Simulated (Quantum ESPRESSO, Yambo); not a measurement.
# TlCl (Pm-3m): G0W0 with Yambo, start to end, part 3 of 3

How does a plane-wave GW calculation on TlCl (Pm-3m) run from the first input to the gap?

Quantum ESPRESSO 7.5 and Yambo 5.3.0; PBE and many-body steps on it, plane waves. Known limits of the many-body steps: not at the basis limit; exchange with frozen shells missing; no spin-orbit coupling; coarse k mesh.

So far. Step 3 (Bands along the symmetry lines): The gap is 2.083 eV, as in the run before at this level. Step 4 (Empty states on the mesh, 4×4×4 mesh, 137 bands): On this mesh the gap is 2.083 eV.

The database entry behind the starting cell differs from later determinations by our own check (0.1 to 0.3 % short, probably kX units), so it need not match the best structure at ambient conditions.

## 6. Screening and self-energy, 4×4×4 mesh, 137 bands, screening to 129.3 eV

Now the one-shot GW correction: screening in the RPA, then the self-energy of the levels asked for.

This step: G0W0 on PBE, plane waves, norm-conserving pseudopotentials.

Input file gw1.in:

```
HF_and_locXC
gw0
dyson
ppa
em1d
rim_cut
RandQpts= 1000000
RandGvec= 1 RL
EXXRLvcs= 54 Ry
VXCRLvcs= 216 Ry
Chimod= "HARTREE"
% BndsRnXp
 1 | 137 |
%
NGsBlkXp= 9.5 Ry
% LongDrXp
 1 | 1 | 1 |
%
% GbndRnge
 1 | 137 |
%
DysSolver= "n"
ExtendOut
PPAPntXp= 27.21138 eV
% QPkrange
 1 | 10 | 7 | 16 |
%
```

On the command line:

```
$ OMP_NUM_THREADS=1 mpirun -n 4 yambo -F gw1.in -J gw1 -C gw1 > gw1.log
```

The program printed:

```text
 Yambo, version 5.3.0

 [02] CORE Variables Setup
 =========================

  [... cell, symmetries and grids as in the set-up ...]

  [02.05] Energies & Occupations
  ==============================

  [X] === General ===
  [X] Electronic Temperature                        :  0.000000  0.000000 [eV K]
  [X] Bosonic    Temperature                        :  0.000000  0.000000 [eV K]
  [X] Finite Temperature mode                       : no
  [X] El. density                                   :  0.35487E+24 [cm-3]
  [X] Fermi Level                                   :  5.404908 [eV]

  [X] === Gaps and Widths ===
  [X] Conduction Band Min                           :  2.082771 [eV]
  [X] Valence Band Max                              :  0.000000 [eV]
  [X] Filled Bands                                  :  10
  [X] Empty Bands                                   :   11  137
  [X] Direct Gap                                    :  2.082771 [eV]
  [X] Direct Gap localized at k                     :  3
  [X] Indirect Gap                                  :  2.082771 [eV]
  [X] Indirect Gap between kpts                     :  3  3
  [X] Last valence band width                       :  2.013148 [eV]
  [X] 1st conduction band width                     :  5.720034 [eV]

 [03] Transferred momenta grid and indexing
 ==========================================

 IBZ Q-points                                      :  10
 BZ  Q-points                                      :   64

 K/Q-points units:
 rlu = crystal or reduced units; cc = cartesian coordinates; iku = interal k-units

 Q [ 1]         [rlu]:  0.000000  0.000000  0.000000
 Q [ 2]         [rlu]:  0.000000  0.000000  0.250000
 Q [ 3]         [rlu]:  0.000000  0.000000 -0.500000
 Q [ 4]         [rlu]:  0.000000  0.250000  0.250000
 Q [ 5]         [rlu]:  0.000000  0.250000 -0.500000
 Q [ 6]         [rlu]:  0.000000 -0.500000 -0.500000
 Q [ 7]         [rlu]:  0.250000  0.250000  0.250000
 Q [ 8]         [rlu]:  0.250000  0.250000 -0.500000
 Q [ 9]         [rlu]:  0.250000 -0.500000 -0.500000
 Q [10]         [rlu]: -0.500000 -0.500000 -0.500000

 [04] Coloumb potential Random Integration (RIM)
 ===============================================

  [04.01] RIM initialization
  ==========================

  * Diagonal components only detected *

  8 x (sBL volume)        :  0.081526 [a.u.]
  sBZ random points       :  1000000
  Points outside the sBZ  :   7992674
  RL volume               :  0.652209 [a.u.]
  Integrated volume       :  0.652807 [a.u.]

  [04.02] RIM integrals
  =====================

  Gamma point sphere radius             :  0.078653 [a.u.]
  Points outside the sphere             :   799758
  [Int_sBZ(q=0) 1/q^2]*(Vol_sBZ)^(-1/3) =:  7.677921
                                 should be <:  7.795600

  Summary of Coulomb integrals for non-metallic bands |Q|[au] RIM/Bare

  Q [1] 0.100000E-4 0.984904 * Q [2] 0.216805 1.050352
  Q [4] 0.306608 1.048056 * Q [7] 0.375517 1.034451
  Q [3] 0.433610 1.019613 * Q [5] 0.484790 1.017752
  Q [8] 0.531061 1.015471 * Q [6] 0.613217 1.012155
  Q [9] 0.650414 1.010963 * Q [10] 0.751034 1.008585

 [05] Dipoles
 ============

  [05.01] Setup: observables and procedures
  =========================================

 [06] Dynamic Dielectric Matrix (PPA)
 ====================================

 [WR./gw1//ndb.pp]---------------------------------------------------------------
  Brillouin Zone Q/K grids (IBZ/BZ)                :   10   64   10   64
  RL vectors                                       :   3407 [WF]
  Coulomb cutoff potential                         : none
  Electronic Temperature                           :  0.000000 [K]
  Bosonic    Temperature                           :  0.000000 [K]
  PPA    diel. fun.  energies                      : Perdew, Burke & Ernzerhof(X)+Perdew, Burke & Ernzerhof(C)
  wavefunctions                                    : Perdew, Burke & Ernzerhof(X)+Perdew, Burke & Ernzerhof(C)
  Global Gauge                                     : length
  X matrix size                                    :  251
  X band range                                     :    1  137
  X e/h energy range                               : -1.000000 -1.000000 [eV]
  X Time ordering                                  : R
  X Hxc Kernel                                     : HARTREE
  X Drude frequency                                :  0.000000  0.000000
  X poles                                          :  100.0000 [o/o]
  RL vectors in the sum                            :   3407
  [r,Vnl] included                                 : yes
  Field direction                                  :  0.577350E-5  0.577350E-5  0.577350E-5
  BZ energy Double Grid                            : no
  BZ energy DbGd points                            : 0
  BZ Q point size factor                           : -1.000000
  X Optical Averaged directions                    : none

 [07] Local Exchange-Correlation + Non-Local Fock
 ================================================

 [VXC] Plane waves :  20341
 [EXS] Plane waves :  2553

 QP @ state[ 1 ] K range:   1  10
 QP @ state[ 1 ] b range:   7  16

 [xc] Functional : Perdew, Burke & Ernzerhof(X)+Perdew, Burke & Ernzerhof(C)
 [xc] LIBXC used to calculate xc functional
  PP Number of Atomic Species                      :  2
  NLCC RL compoments                               :  20341
  PP Number of Atomic Species                      :  2
  NLCC RL compoments                               :  20341

 [xc] E_xc :  -9.564279 [Ha]
      E_xc :  -19.12856 [Ry]

  Local XC kind (lXC) : Perdew, Burke & Ernzerhof(X)+Perdew, Burke & Ernzerhof(C)
  Non-Local XC kind (nlXC) : Hartree-Fock

  Corrections @ K [1] :  [eV]
 <7|nlXC|7> = -15.02473 -0.12513E-16 <7|lXC|7> = -11.55901  0.10611E-19
 <8|nlXC|8> = -18.05608  0.35753E-17 <8|lXC|8> = -13.73021  0.18882E-15
 <9|nlXC|9> = -18.05600  0.78191E-17 <9|lXC|9> = -13.73021  0.37763E-15
 <10|nlXC|10> = -18.05620  0.22588E-16 <10|lXC|10> = -13.73021  0.28323E-15
 <11|nlXC|11> = -3.841609 -0.18567E-17 <11|lXC|11> = -8.588219  0.18885E-15
 <12|nlXC|12> = -3.841609  0.13388E-17 <12|lXC|12> = -8.588219  0.18882E-15
 <13|nlXC|13> = -6.729709 -0.11472E-17 <13|lXC|13> = -10.83085  0.94396E-16
 <14|nlXC|14> = -6.729824 -0.12232E-17 <14|lXC|14> = -10.83085  0.28323E-15
 <15|nlXC|15> = -6.729521 -0.84313E-18 <15|lXC|15> = -10.83085  0.23599E-16
 <16|nlXC|16> = -5.104988 -0.13231E-17 <16|lXC|16> = -10.59289 -0.25996E-19

  Corrections @ K [2] :  [eV]
[...]
Corrections @ K [3] :  [eV]
[...]
Corrections @ K [4] :  [eV]
[...]
Corrections @ K [5] :  [eV]
[...]
[... 4 further k-points ...]
  Corrections @ K [10] :  [eV]
[...]
<12|nlXC|12> = -5.780208 -0.48905E-17 <12|lXC|12> = -8.642464  0.75232E-16
 <13|nlXC|13> = -5.780067  0.23809E-17 <13|lXC|13> = -8.642464  0.29614E-17
 <14|nlXC|14> = -4.242615 -0.74856E-18 <14|lXC|14> = -10.09617  0.13036E-20
 <15|nlXC|15> = -4.242499 -0.92582E-18 <15|lXC|15> = -10.09617  0.87183E-17
 <16|nlXC|16> = -4.242621  0.21784E-19 <16|lXC|16> = -10.09617  0.94421E-16

  [07.01] Hartree-Fock occupations report
  =======================================

  [Hartree-Fock] === General ===
  [Hartree-Fock] Electronic Temperature             :  0.000000  0.000000 [eV K]
  [Hartree-Fock] Bosonic    Temperature             :  0.000000  0.000000 [eV K]
  [Hartree-Fock] Finite Temperature mode            : no
  [Hartree-Fock] El. density                        :  0.35487E+24 [cm-3]
  [Hartree-Fock] Fermi Level                        :  5.404908 [eV]

  [Hartree-Fock] === Gaps and Widths ===
  [Hartree-Fock] Conduction Band Min                :  4.901435 [eV]
  [Hartree-Fock] Valence Band Max                   : -2.789332 [eV]
  [Hartree-Fock] Filled Bands                       :  10
  [Hartree-Fock] Empty Bands                        :   11  137
  [Hartree-Fock] Direct Gap                         :  7.690767 [eV]
  [Hartree-Fock] Direct Gap localized at k          :  3
  [Hartree-Fock] Indirect Gap                       :  7.690767 [eV]
  [Hartree-Fock] Indirect Gap between kpts          :  3  3
  [Hartree-Fock] Last valence band width            :  3.498752 [eV]
  [Hartree-Fock] 1st conduction band width          :  7.647979 [eV]

 [08] Dyson equation: Newton solver
 ==================================

  [08.01] G0W0 (W PPA)
  ====================

  [  GW  ] Bands range     :    1  137
  [GW/PPA] G damping       :  0.100000 [eV]

  QP @ state[ 1 ] K range:   1  10
  QP @ state[ 1 ] b range:   7  16

   Sc/G bands                                       :    1  137
   Sc/G damping                                     :  0.100000 ev
   Sc bands terminator                              : no
   Sx RL components                                 :  2553

   QP @ state[ 1 ] K range                          :   1  10
   QP @ state[ 1 ] b range                          :   7  16
   GF energies kind                                 : Perdew, Burke & Ernzerhof(X)+Perdew, Burke & Ernzerhof(C)
   GF WF`s kind                                     : Perdew, Burke & Ernzerhof(X)+Perdew, Burke & Ernzerhof(C)
   Xs energies kind                                 : Perdew, Burke & Ernzerhof(X)+Perdew, Burke & Ernzerhof(C)
   Xs WF`s kind                                     : Perdew, Burke & Ernzerhof(X)+Perdew, Burke & Ernzerhof(C)

 [11] Game Over & Game summary
```

This step gave:

* G0W0 gap on the mesh: 3.277 eV
* starting gap on the mesh: 2.083 eV
* k of the valence top: 0, 0, -0.5
* k of the conduction bottom: 0, 0, -0.5
* least direct G0W0 gap on the computed points: 3.277 eV
* Z at the valence top: 0.8001
* Z at the conduction bottom: 0.8352

The gap on the mesh goes from 2.08 eV to 3.28 eV, a correction of +1.19 eV.

Limits: finite bands, cutoff and mesh; exchange with frozen shells missing; no spin-orbit coupling; coarse k mesh. v1 is the top filled band, c1 the lowest empty one. The levels before and after the correction (eV, zero at the valence-band top of each column):

|  | conduction bottom | valence top |
| --- | --- | --- |
| Kohn-Sham | 2.08 | 0.00 |
| G0W0 | 3.28 | 0.00 |

|  | level | energy (eV) |
| --- | --- | --- |
| Kohn-Sham | (0 0 -0.5) v4 | -5.445 |
| Kohn-Sham | (0 0 -0.5) v3-v2 | -1.092 |
| Kohn-Sham | (0 0 -0.5) v1 | 0.000 |
| Kohn-Sham | (0 0 -0.5) c1 | 2.083 |
| Kohn-Sham | (0 0 -0.5) c2-c3 | 6.561 |
| Kohn-Sham | (0 0 -0.5) c4 | 8.763 |
| G0W0 | (0 0 -0.5) v4 | -5.924 |
| G0W0 | (0 0 -0.5) v3-v2 | -1.032 |
| G0W0 | (0 0 -0.5) v1 | 0.000 |
| G0W0 | (0 0 -0.5) c1 | 3.277 |
| G0W0 | (0 0 -0.5) c2-c3 | 8.031 |
| G0W0 | (0 0 -0.5) c4 | 10.289 |

## 7. Where the time went

Times are wall times on the hardware named with each run. The host was busy with other work, so they are no guide to cost.

| step | time | memory (GiB) |
| --- | --- | --- |
| ground state | 4 s | 0.22 |
| bands along the symmetry lines | 3.3 s | 0.2 |
| empty states on the mesh | 10 s | 0.3 |

## 8. What came out

```yaml
pbe_gap: 2.08 eV, direct
g0w0_gap_on_the_mesh: 3.28 eV
gw_settings: 4×4×4 mesh, 137 bands, screening to 129.3 eV, Godby-Needs plasmon pole
known_limits: not at the basis limit; exchange with frozen shells missing; no spin-orbit coupling; coarse k mesh
```

**Reading.** G0W0 moves the gap on the mesh from 2.08 eV to 3.28 eV (+1.19 eV), with Z of 0.80 and 0.84 at the edges. The dearest step here is «screening and self-energy». Bands and cutoff are finite, so the gap is not at the basis limit. The miss can reach some tenths of an eV and take either sign; the mesh is an error of its own. The 4×4×4 mesh is coarse for this cell, which bears on the long-range parts of exchange and screening. Where an edge is built on 6p states of lead, bismuth or thallium, scalar-relativistic gaps usually stand too wide, by a few tenths to over one eV. The norm-conserving file of at least one element keeps a d shell over frozen s and p shells of the same row. Exchange with those shells is missing from the self-energy, an error of 0.3 to 0.9 eV in cases checked, whose sign depends on which edge lies on those atoms. The many-body steps are scalar-relativistic: spin-orbit coupling is not in them.

[Paths, hosts, dates, memory and timing lines, banners, echoed tables and standing remarks are left out of the program output.]

[Logs are printed without paths, hosts, clocks, repeated set-up lines and the standing remarks that a program may print on its own settings, such as how far it seeks lower states.]

[Runs of the session that timed out or met a known fault of the program may be left out.]

[Hosts, paths, dates, database ids (printed as entryN), source tags and the programs' standing remarks are cut or masked in the printed files.]
